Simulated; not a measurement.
Computed results, one entry a study.

## Electron–phonon scattering in MoP2 (Cmc2_1)

The structure is orthorhombic, space group Cmc2_1 (No. 36). The conventional cell has a = 3.124 Å, b = 11.144 Å, c = 4.951 Å, α = 90.00°, β = 90.00°, γ = 90.00°. Nearest to Mo lie 7 P at 2.47 to 2.48 Å. Nearest to P lie 1 P at 2.16 Å and 4 Mo at 2.47 Å. Nearest to P lie 1 P at 2.16 Å and 3 Mo at 2.47 to 2.48 Å. Farther neighbours are not listed.

```
Mo P
1.0
     1.56186   -5.57223    0.00000
     1.56186    5.57223    0.00000
     0.00000    0.00000    4.95124
Mo P
2 4
Direct
  0.90667 0.09333 0.49769
  0.09333 0.90667 0.99769
  0.56992 0.43008 0.37989
  0.43008 0.56992 0.87989
  0.29674 0.70326 0.19742
  0.70326 0.29674 0.69742
```

```
method                                          : DFT PBEsol, scalar-relativistic, plane waves, PAW; PAW set soft_1
program                                         : unnamed code
settings of one run                             : cutoff 420 eV, 12×12×9 k-mesh, Methfessel-Paxton occupations, smearing width 0.2 eV, 20×20×12 scattering mesh, 4×4×3 q-mesh, PAW set soft 1
cost                                            : 7 runs, 11 min in all on 1 × NVIDIA GB200 with 16 threads of Arm Neoverse V2, shared host (the runs of this entry)
notes                                           : The program’s warnings: phonon interpolation lacks quadrupole term. The resistivity is not converged: the component that moves most changes by 13 % between the two finest meshes at 300 K. In the run quoted no mode is imaginary at the wavevectors of the 4×4×3 mesh; wavevectors off that mesh are interpolated. Only scattering by harmonic phonons counts; impurities, grain boundaries and thermal expansion are left out.
run                                             : PBEsol, q 4×4×3, k 12×12×9, scattering 20×20×12
coupling constant λ                             : 0.173
log mean phonon energy ħω_log                   : 29.3 meV
states at the Fermi level                       : 0.530 states/eV/spin/cell
resistivity at 300 K                            : 45.4, 58.7, 29.9 μΩ cm (xx, yy, zz)
Drude plasma energy                             : 2.01, 1.70, 2.30 eV (xx, yy, zz)
resistivity times mean free path                : 43.2, 99.5, 35.6 × 10⁻¹⁶ Ω m² (xx, yy, zz)
Hall coefficient at 300 K                       : -367, -34, -290 (field along x, y, z) × 10⁻¹¹ m³/C
change between its two finest scattering meshes : λ 6 %, resistivity at 300 K 13 %
time of that run                                : 7.8 min
```

On the last rung that gave a resistivity at the base settings (q 4×4×3, k 12×12×9, scattering 20×20×12), MoP2 (Cmc2_1) has λ = 0.17 and a phonon-limited resistivity of 44.7 μΩ cm at 300 K.

[Logs are printed without paths, hosts, clocks, repeated set-up lines and the standing remarks that a program may print on its own settings, such as how far it seeks lower states.]

[Hosts, paths, dates, database ids (printed as entryN), source tags and the programs' standing remarks are cut or masked in the printed files.]
